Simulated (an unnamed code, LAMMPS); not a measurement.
## Site preference of N in place of C in amorphous carbon (106 atoms)

Aim: make N in place of C at several sites of amorphous carbon (106 atoms), relax each, and compare their energies.

Main program and level: unnamed code; Kohn-Sham DFT, RPBE, PAW (set soft_2), plane waves.

### Step 1. The structure

The cell holds 106 atoms: 106 C. Cell: a = 10.737 Å, b = 10.737 Å, c = 10.737 Å, α = 90.0°, β = 90.0°, γ = 90.0°. 106 atoms (106 C) placed at random at 1.71 g/cm³, melted at 6000 K for 10 ps at fixed volume with the LCBOP (Los and Fasolino, Phys. Rev. B 68, 024107 (2003)). Quenched from 6000 K to 100 K at 500 K/ps and fixed volume, held 5 ps, then minimised at fixed cell.

Limits known from the start: The quench rate of 500 K/ps is many orders above laboratory rates, so the cell is likely richer in defects and strain than a real sample. The starting topology of bonds comes from the classical model, and needn't be the one that DFT or experiment would give. The Brillouin zone is sampled at Γ only, in a cell whose shortest periodic width is 11 Å.

### Step 2. Single point at the start

The forces at the start show how far the geometry lies from a minimum of this functional.

Contents of input.yaml:

```yaml
crystal:
  lattice:
    - [10.737, 0.0, 0.0]
    - [0.0, 10.737, 0.0]
    - [0.0, 0.0, 10.737]
  atoms:
    - { symbol: C, position: [0.68092, 0.9665, 0.69764] }
    - { symbol: C, position: [0.95815, 0.34392, 0.3778] }
    - { symbol: C, position: [0.70664, 0.1126, 0.47028] }
    - { symbol: C, position: [0.47444, 0.7749, 0.02686] }
    - { symbol: C, position: [0.9886, 0.95929, 0.30629] }
    - { symbol: C, position: [0.29589, 0.44016, 0.15221] }
    - { symbol: C, position: [0.22841, 0.19912, 0.82689] }
    - { symbol: C, position: [0.59942, 0.98701, 0.91959] }
    - { symbol: C, position: [0.15673, 0.09085, 0.38334] }
    - { symbol: C, position: [0.49471, 0.45866, 0.60835] }
    - { symbol: C, position: [0.72342, 0.6342, 0.37048] }
    - { symbol: C, position: [0.9762, 0.68801, 0.19638] }
    - { symbol: C, position: [0.61078, 0.90375, 0.14884] }
    - { symbol: C, position: [0.89471, 0.74015, 0.59935] }
    - { symbol: C, position: [0.90697, 0.64089, 0.50625] }
    - { symbol: C, position: [0.08107, 0.20842, 0.82704] }
    - { symbol: C, position: [0.36285, 0.21832, 0.44786] }
    - { symbol: C, position: [0.37126, 0.8172, 0.3355] }
    - { symbol: C, position: [0.99381, 0.29866, 0.89191] }
    - { symbol: C, position: [0.85271, 0.22838, 0.62817] }
    - { symbol: C, position: [0.36582, 0.99799, 0.47521] }
    - { symbol: C, position: [0.21132, 0.81182, 0.49719] }
    - { symbol: C, position: [0.77918, 0.04317, 0.07785] }
    - { symbol: C, position: [0.23818, 0.41209, 0.72805] }
    - { symbol: C, position: [0.72034, 0.53713, 0.5798] }
    - { symbol: C, position: [0.67473, 0.30663, 0.20884] }
    - { symbol: C, position: [0.03109, 0.2887, 0.27397] }
    - { symbol: C, position: [0.63235, 0.41386, 0.4154] }
    - { symbol: C, position: [0.08401, 0.87408, 0.4972] }
    - { symbol: C, position: [0.20333, 0.72185, 0.74826] }
    - { symbol: C, position: [0.0198, 0.1044, 0.75707] }
    - { symbol: C, position: [0.31374, 0.88074, 0.43715] }
    - { symbol: C, position: [0.19271, 0.4976, 0.63763] }
    - { symbol: C, position: [0.97393, 0.6436, 0.0813] }
    - { symbol: C, position: [0.67083, 0.90598, 0.82153] }
    - { symbol: C, position: [0.85087, 0.95171, 0.54557] }
    - { symbol: C, position: [0.82724, 0.29734, 0.39741] }
    - { symbol: C, position: [0.10566, 0.9996, 0.75406] }
    - { symbol: C, position: [0.51879, 0.65812, 0.26976] }
    - { symbol: C, position: [0.21471, 0.63291, 0.64483] }
    - { symbol: C, position: [0.57124, 0.48568, 0.84828] }
    - { symbol: C, position: [0.71225, 0.33958, 0.3334] }
    - { symbol: C, position: [0.82866, 0.46109, 0.61445] }
    - { symbol: C, position: [0.66209, 0.39569, 0.89821] }
    - { symbol: C, position: [0.60442, 0.28982, 0.9603] }
    - { symbol: C, position: [0.48572, 0.86266, 0.1243] }
    - { symbol: C, position: [0.92467, 0.51208, 0.53486] }
    - { symbol: C, position: [0.81021, 0.00785, 0.662] }
    - { symbol: C, position: [0.01077, 0.43073, 0.47361] }
    - { symbol: C, position: [0.80791, 0.5701, 0.91395] }
    - { symbol: C, position: [0.95171, 0.85716, 0.55573] }
    - { symbol: C, position: [0.89251, 0.87053, 0.30318] }
    - { symbol: C, position: [0.66221, 0.98322, 0.04917] }
    - { symbol: C, position: [0.17639, 0.40817, 0.1487] }
    - { symbol: C, position: [0.6843, 0.5311, 0.44869] }
    - { symbol: C, position: [0.8522, 0.66754, 0.38666] }
    - { symbol: C, position: [0.68361, 0.65171, 0.63542] }
    - { symbol: C, position: [0.25951, 0.68881, 0.53221] }
    - { symbol: C, position: [0.31156, 0.074, 0.83612] }
    - { symbol: C, position: [0.56925, 0.9331, 0.61629] }
    - { symbol: C, position: [0.49151, 0.242, 0.48236] }
    - { symbol: C, position: [0.79829, 0.21285, 0.50118] }
    - { symbol: C, position: [0.85702, 0.35, 0.68851] }
    - { symbol: C, position: [0.53601, 0.36861, 0.50366] }
    - { symbol: C, position: [0.51163, 0.81356, 0.64844] }
    - { symbol: C, position: [0.50538, 0.22696, 0.88382] }
    - { symbol: C, position: [0.12182, 0.69559, 0.84333] }
    - { symbol: C, position: [0.40305, 0.8239, 0.72162] }
    - { symbol: C, position: [0.1305, 0.4434, 0.53066] }
    - { symbol: C, position: [0.78999, 0.43719, 0.88822] }
    - { symbol: C, position: [0.67015, 0.84631, 0.26105] }
    - { symbol: C, position: [0.64072, 0.71256, 0.29633] }
    - { symbol: C, position: [0.28867, 0.10705, 0.43542] }
    - { symbol: C, position: [0.49957, 0.01495, 0.52787] }
    - { symbol: C, position: [0.43308, 0.3139, 0.79915] }
    - { symbol: C, position: [0.63126, 0.28107, 0.09205] }
    - { symbol: C, position: [0.76704, 0.91058, 0.33338] }
    - { symbol: C, position: [0.39636, 0.87149, 0.21927] }
    [... 22 atom lines left out ...]
    - { symbol: C, position: [0.06291, 0.3408, 0.15042] }
    - { symbol: C, position: [0.06852, 0.1603, 0.29076] }
    - { symbol: C, position: [0.0099, 0.31574, 0.0274] }
    - { symbol: C, position: [0.40747, 0.49375, 0.15433] }
    - { symbol: C, position: [0.91404, 0.74085, 0.29674] }
    - { symbol: C, position: [0.47148, 0.08921, 0.88145] }
kpoints:
  mp_grid: { grid: [1, 1, 1] }
hamiltonian:
  xc: rpbe
scf:
  occupations: { method: fermi_dirac, width: 0.05 }
output:
  forces: true
```

Command:

```
> dft run input.yaml --threads 4 --pin off --max-ram 8192MiB --backend cpu --events-out ev --progress --plain --runs-dir out
```

Numbers of over 12 decimals in the logs are rounded to 6 here.

The log of the run:

```text
[...]
Pseudopotentials: kind: paw
Pseudopotential: C, paw, valence charge 4, recommended cutoff 420 eV (normal), C.paw
[...]
Crystal: 106 atoms, lattice volume = 1237.795 Å³
Basis set: ecut = 420 eV, 24111 PW (Γ), exchange–correlation on 144×144×144 points (8 copies of the dense FFT grid, shifted against one another)
Bands: 318, of which v1, the nominal top of the filled ones, is band 212 counted from 1 (211 counted from 0)
Symmetry: 1 space group operations
Space group: P1 (ITA 1), of the structure as read, at distance tolerance 1.1e-4 Å
k-points: 1
[...]
Initial density: superposition of atomic densities (neutral atoms: chi_scale 0, normalization atom), corrected by the library's trained network
Initial wavefunctions: pseudopotential atomic-orbital guess
[...]
SCF iter   1: F=—  HF=-26623.492779 eV  |F-HF|=—  |Δ(HF+E_count)|=         —  Δρ=1.65e-2  dr2=7.19e0  ethr=1.77e-3  ⟨swp⟩=5.0  Hψ=1271  notcnv=0  defer=78
preconditioner: auto → LDOS  [metal: Δε(μ)=0.064 eV  Ē_g=13.123 eV  σ=0.050 eV  W_gap=0.31  n_scr=250 (ndim 8)  ℏωp=21.7 eV  f_vac=0.160  D(μ)=35.55/eV (n_scr^D=250)  β→1.0]
[...]
SCF iter  13: F=—  HF=-26622.907814 eV  |F-HF|=—  |Δ(HF+E_count)|=   6.00e-8  Δρ=2.52e-6  dr2=1.32e-7  ethr=1.66e-10  ⟨swp⟩=2.0  Hψ=398  notcnv=0  defer=78
SCF iter  14: F=-26622.907814 eV  HF=-26622.907814 eV  |F-HF|=2.58e-8  |Δ(HF+E_count)|=   1.64e-9  Δρ=1.34e-6  dr2=3.59e-8  ethr=2.36e-11  ⟨swp⟩=3.0  Hψ=750  notcnv=0
SCF 1 converged in 14 iterations: F = -26622.907814 eV  dr2 = 3.59e-8
[...]
SCF converged after 14 iterations
Free energy (F): -26622.907814 eV
Harris-Foulkes:  -26622.907814 eV  (|F-HF|=2.58e-8)
Internal energy: -26622.560574 eV  (E = F + TS)
E sigma→0 (E₀):  -26622.734194 eV
Entropy (-TS):   -0.347240 eV (-3.276 meV/atom)
Fermi energy:    4.073063 eV
--- Per-component energies (eV) ---
[...]
Σ components = -26622.907814   (vs F -26622.907814, Δ=0.00e0)
--- Forces (eV/Å), atoms counted from 1 ---
  atom   1  C     -0.21702206    -0.01126924    -1.58966263
  atom   2  C      1.16214610     0.75531688     0.53529576
  atom   3  C     -2.83298485    -0.22465211     1.70305477
  atom   4  C      1.14568484    -1.92234749    -0.01824550
[...]
atom 106  C     -0.06947757     1.88703298    -0.52396275
  max |Σ_I F_I| component: 7.51e-5 eV/Å
```

The job ended after 9.6 s (4 threads of Arm Neoverse V2, shared host; peak memory 1.3 GiB; 36 s of CPU time).

The r.m.s. force at the start is 1.2 eV/Å.

### Step 3. Relaxation

With the cell held, the atoms are moved downhill towards a nearby minimum.

Contents of input.yaml:

```yaml
crystal:
  lattice:
    - [10.737, 0.0, 0.0]
    - [0.0, 10.737, 0.0]
    - [0.0, 0.0, 10.737]
  atoms:
    [... the 106 atom lines of step 2 ...]
kpoints:
  mp_grid: { grid: [1, 1, 1] }
hamiltonian:
  xc: rpbe
scf:
  occupations: { method: fermi_dirac, width: 0.05 }
output:
  forces: true
relax:
  f_tol: 0.05
  max_steps: 120
```

The log of the run:

```text
[...]
Crystal: 106 atoms, lattice volume = 1237.795 Å³
Basis set: ecut = 420 eV, 24111 PW (Γ), exchange–correlation on 144×144×144 points (8 copies of the dense FFT grid, shifted against one another)
Bands: 318, of which v1, the nominal top of the filled ones, is band 212 counted from 1 (211 counted from 0)
Symmetry: 1 space group operations
[...]
k-points: 1
[...]
SCF iter   1: F=—  HF=-26623.492780 eV  |F-HF|=—  |Δ(HF+E_count)|=         —  Δρ=1.65e-2  dr2=7.19e0  ethr=1.77e-3  ⟨swp⟩=5.0  Hψ=1271  notcnv=0  defer=78
[...]
SCF iter   9: F=-26622.907792 eV  HF=-26622.907816 eV  |F-HF|=2.41e-5  |Δ(HF+E_count)|=   3.07e-6  Δρ=3.78e-5  dr2=3.13e-5  ethr=1.47e-8  ⟨swp⟩=3.0  Hψ=889  notcnv=0
SCF 1 converged in 9 iterations: F = -26622.907792 eV  dr2 = 3.13e-5
[...]
relax step   1: F+E_penalty+E_count = -26622.90779172 eV  Δ(F+E_penalty+E_count) = +0.000e0 eV  max|allowed force component| = 4.678e0 eV/Å  Δτ_max = 0.0000 Å  (9 SCF iters, dr2 threshold 6.25e-5 eV, accepted)
[...]
relax step   2: F+E_penalty+E_count = -26628.41329052 eV  Δ(F+E_penalty+E_count) = -5.505e0 eV  max|allowed force component| = 2.310e0 eV/Å  Δτ_max = 0.1974 Å  (10 SCF iters, dr2 threshold 1.00e-4 eV, accepted)
[...]
relax step   3: F+E_penalty+E_count = -26630.56225246 eV  Δ(F+E_penalty+E_count) = -2.149e0 eV  max|allowed force component| = 1.503e0 eV/Å  Δτ_max = 0.1949 Å  (8 SCF iters, dr2 threshold 1.00e-4 eV, accepted)
relax step   4: F+E_penalty+E_count = -26631.73032910 eV  Δ(F+E_penalty+E_count) = -1.168e0 eV  max|allowed force component| = 1.871e0 eV/Å  Δτ_max = 0.2000 Å  (7 SCF iters, dr2 threshold 1.00e-4 eV, accepted)
relax step   5: F+E_penalty+E_count = -26633.00948035 eV  Δ(F+E_penalty+E_count) = -1.279e0 eV  max|allowed force component| = 1.292e0 eV/Å  Δτ_max = 0.1975 Å  (7 SCF iters, dr2 threshold 1.00e-4 eV, accepted)
relax step   6: F+E_penalty+E_count = -26633.99396738 eV  Δ(F+E_penalty+E_count) = -9.845e-1 eV  max|allowed force component| = 2.493e0 eV/Å  Δτ_max = 0.1949 Å  (7 SCF iters, dr2 threshold 1.00e-4 eV, accepted)
relax step   7: F+E_penalty+E_count = -26634.96110594 eV  Δ(F+E_penalty+E_count) = -9.671e-1 eV  max|allowed force component| = 2.239e0 eV/Å  Δτ_max = 0.1952 Å  (7 SCF iters, dr2 threshold 1.00e-4 eV, accepted)
relax step   8: F+E_penalty+E_count = -26635.83551546 eV  Δ(F+E_penalty+E_count) = -8.744e-1 eV  max|allowed force component| = 1.265e0 eV/Å  Δτ_max = 0.1951 Å  (7 SCF iters, dr2 threshold 1.00e-4 eV, accepted)
relax step   9: F+E_penalty+E_count = -26636.72583507 eV  Δ(F+E_penalty+E_count) = -8.903e-1 eV  max|allowed force component| = 1.647e0 eV/Å  Δτ_max = 0.1956 Å  (6 SCF iters, dr2 threshold 1.00e-4 eV, accepted)
relax step  10: F+E_penalty+E_count = -26637.52825839 eV  Δ(F+E_penalty+E_count) = -8.024e-1 eV  max|allowed force component| = 2.353e0 eV/Å  Δτ_max = 0.1952 Å  (6 SCF iters, dr2 threshold 1.00e-4 eV, accepted)
relax step  11: F+E_penalty+E_count = -26638.39319619 eV  Δ(F+E_penalty+E_count) = -8.649e-1 eV  max|allowed force component| = 2.226e0 eV/Å  Δτ_max = 0.1953 Å  (6 SCF iters, dr2 threshold 1.00e-4 eV, accepted)
relax step  12: F+E_penalty+E_count = -26638.91188841 eV  Δ(F+E_penalty+E_count) = -5.187e-1 eV  max|allowed force component| = 2.703e0 eV/Å  Δτ_max = 0.1950 Å  (7 SCF iters, dr2 threshold 1.00e-4 eV, accepted)
relax step  13: F+E_penalty+E_count = -26639.76486697 eV  Δ(F+E_penalty+E_count) = -8.530e-1 eV  max|allowed force component| = 1.724e0 eV/Å  Δτ_max = 0.1983 Å  (7 SCF iters, dr2 threshold 1.00e-4 eV, accepted)
relax step  14: F+E_penalty+E_count = -26640.69608897 eV  Δ(F+E_penalty+E_count) = -9.312e-1 eV  max|allowed force component| = 1.781e0 eV/Å  Δτ_max = 0.1941 Å  (8 SCF iters, dr2 threshold 1.00e-4 eV, accepted)
relax step  15: F+E_penalty+E_count = -26641.19317757 eV  Δ(F+E_penalty+E_count) = -4.971e-1 eV  max|allowed force component| = 2.171e0 eV/Å  Δτ_max = 0.1981 Å  (7 SCF iters, dr2 threshold 1.00e-4 eV, accepted)
relax step  16: F+E_penalty+E_count = -26641.91373767 eV  Δ(F+E_penalty+E_count) = -7.206e-1 eV  max|allowed force component| = 1.593e0 eV/Å  Δτ_max = 0.1982 Å  (7 SCF iters, dr2 threshold 1.00e-4 eV, accepted)
relax step  17: F+E_penalty+E_count = -26641.64428571 eV  Δ(F+E_penalty+E_count) = +2.695e-1 eV  max|allowed force component| = 5.203e0 eV/Å  Δτ_max = 0.1963 Å  (7 SCF iters, dr2 threshold 1.00e-4 eV, rejected (line search))
relax step  18: F+E_penalty+E_count = -26642.27102487 eV  Δ(F+E_penalty+E_count) = -3.573e-1 eV  max|allowed force component| = 7.950e-1 eV/Å  Δτ_max = 0.0904 Å  (11 SCF iters, accepted)
relax step  19: F+E_penalty+E_count = -26642.32839633 eV  Δ(F+E_penalty+E_count) = -5.737e-2 eV  max|allowed force component| = 4.480e-1 eV/Å  Δτ_max = 0.0480 Å  (6 SCF iters, dr2 threshold 1.00e-4 eV, accepted)
relax step  20: F+E_penalty+E_count = -26642.35328374 eV  Δ(F+E_penalty+E_count) = -2.489e-2 eV  max|allowed force component| = 2.341e-1 eV/Å  Δτ_max = 0.0160 Å  (5 SCF iters, dr2 threshold 5.00e-5 eV, accepted)
relax step  21: F+E_penalty+E_count = -26642.37317724 eV  Δ(F+E_penalty+E_count) = -1.989e-2 eV  max|allowed force component| = 1.961e-1 eV/Å  Δτ_max = 0.0216 Å  (7 SCF iters, dr2 threshold 1.50e-5 eV, accepted)
relax step  22: F+E_penalty+E_count = -26642.42259843 eV  Δ(F+E_penalty+E_count) = -4.942e-2 eV  max|allowed force component| = 3.963e-1 eV/Å  Δτ_max = 0.0784 Å  (8 SCF iters, dr2 threshold 1.05e-5 eV, accepted)
relax step  23: F+E_penalty+E_count = -26642.44634231 eV  Δ(F+E_penalty+E_count) = -2.374e-2 eV  max|allowed force component| = 7.361e-1 eV/Å  Δτ_max = 0.1933 Å  (7 SCF iters, dr2 threshold 1.00e-4 eV, accepted)
relax step  24: F+E_penalty+E_count = -26642.61193497 eV  Δ(F+E_penalty+E_count) = -1.656e-1 eV  max|allowed force component| = 4.867e-1 eV/Å  Δτ_max = 0.0829 Å  (6 SCF iters, dr2 threshold 1.00e-4 eV, accepted)
relax step  25: F+E_penalty+E_count = -26642.64810860 eV  Δ(F+E_penalty+E_count) = -3.617e-2 eV  max|allowed force component| = 2.144e-1 eV/Å  Δτ_max = 0.0330 Å  (5 SCF iters, dr2 threshold 1.00e-4 eV, accepted)
relax step  26: F+E_penalty+E_count = -26642.64841971 eV  Δ(F+E_penalty+E_count) = -3.111e-4 eV  max|allowed force component| = 3.662e-1 eV/Å  Δτ_max = 0.0180 Å  (7 SCF iters, dr2 threshold 8.92e-6 eV, accepted)
relax step  27: F+E_penalty+E_count = -26642.65986994 eV  Δ(F+E_penalty+E_count) = -1.145e-2 eV  max|allowed force component| = 1.946e-1 eV/Å  Δτ_max = 0.0140 Å  (6 SCF iters, dr2 threshold 2.60e-5 eV, accepted)
relax step  28: F+E_penalty+E_count = -26642.66217990 eV  Δ(F+E_penalty+E_count) = -2.310e-3 eV  max|allowed force component| = 1.173e-1 eV/Å  Δτ_max = 0.0072 Å  (5 SCF iters, dr2 threshold 1.07e-5 eV, accepted)
relax step  29: F+E_penalty+E_count = -26642.66412024 eV  Δ(F+E_penalty+E_count) = -1.940e-3 eV  max|allowed force component| = 5.736e-2 eV/Å  Δτ_max = 0.0047 Å  (5 SCF iters, dr2 threshold 3.89e-6 eV, accepted)
relax step  30: F+E_penalty+E_count = -26642.66724584 eV  Δ(F+E_penalty+E_count) = -3.126e-3 eV  max|allowed force component| = 5.690e-2 eV/Å  Δτ_max = 0.0161 Å  (9 SCF iters, accepted)
relax step  31: F+E_penalty+E_count = -26642.66967059 eV  Δ(F+E_penalty+E_count) = -2.425e-3 eV  max|allowed force component| = 7.858e-2 eV/Å  Δτ_max = 0.0197 Å  (9 SCF iters, accepted)
relax step  32: F+E_penalty+E_count = -26642.67161543 eV  Δ(F+E_penalty+E_count) = -1.945e-3 eV  max|allowed force component| = 6.120e-2 eV/Å  Δτ_max = 0.0216 Å  (6 SCF iters, dr2 threshold 6.08e-6 eV, accepted)
relax step  33: F+E_penalty+E_count = -26642.67244145 eV  Δ(F+E_penalty+E_count) = -8.260e-4 eV  max|allowed force component| = 5.705e-2 eV/Å  Δτ_max = 0.0144 Å  (8 SCF iters, accepted)
[...]
relax step  34: F+E_penalty+E_count = -26642.67333488 eV  Δ(F+E_penalty+E_count) = -8.934e-4 eV  max|allowed force component| = 3.935e-2 eV/Å  Δτ_max = 0.0059 Å  (7 SCF iters, accepted)
SCF converged after 7 iterations
Free energy (F): -26642.673335 eV
[...]
Internal energy: -26642.507233 eV  (E = F + TS)
E sigma→0 (E₀):  -26642.590284 eV
Entropy (-TS):   -0.166102 eV (-1.567 meV/atom)
Fermi energy:    4.230663 eV
[...]
--- Forces (eV/Å), atoms counted from 1 ---
  atom   1  C      0.00083269    -0.00422206    -0.00008342
  atom   2  C     -0.01622018    -0.00519497     0.00386747
  atom   3  C      0.00935583    -0.00233482     0.01415541
  atom   4  C     -0.01103439    -0.01377639     0.00026489
  atom   5  C     -0.00528068    -0.00573642    -0.00082305
  atom   6  C     -0.00190636     0.00422421    -0.01017961
  atom   7  C      0.00015622    -0.00028066     0.00278239
  atom   8  C      0.00384978     0.00320815    -0.00227879
  atom   9  C     -0.00260921    -0.00406508    -0.00645716
  atom  10  C      0.00504150    -0.00012690     0.00406088
  atom  11  C      0.00514425     0.00102112     0.00087939
  atom  12  C     -0.01015413    -0.02823913    -0.00079589
  atom  13  C      0.00256476    -0.00112792     0.01157899
  atom  14  C     -0.00258558     0.00202393     0.00323587
[...]
atom 105  C      0.00322457     0.00811967     0.00630495
  atom 106  C      0.00099470    -0.00654690    -0.00159078
  max |Σ_I F_I| component: 1.17e-4 eV/Å
--- Relaxed structure (34 steps of the walk, 33 accepted, 0 SCFs on fresh bases) ---
  F+E_penalty+E_count = -26642.67333488 eV   max|allowed force component| = 3.935e-2 eV/Å
  atoms:
    - { symbol: C, position: [0.679434, 0.952330, 0.703707] }
    - { symbol: C, position: [0.981121, 0.335291, 0.388829] }
    - { symbol: C, position: [0.727432, 0.096459, 0.518483] }
    - { symbol: C, position: [0.541322, 0.819950, 0.00332552] }
[...]
- { symbol: C, position: [0.389070, 0.135680, 0.906733] }
```

The job ended after 3.4 min (4 threads; peak memory 1.3 GiB; 13 min of CPU time).

The relaxation converged after 34 steps, 19.8 eV below its start, with a largest force component of 0.039 eV/Å.

(Part 1 of 3 ends here.)

[Logs are printed without paths, hosts, clocks, repeated set-up lines and the standing remarks that a program may print on its own settings, such as how far it seeks lower states.]

[Hosts, paths, dates, database ids (printed as entryN), source tags and the programs' standing remarks are cut or masked in the printed files.]
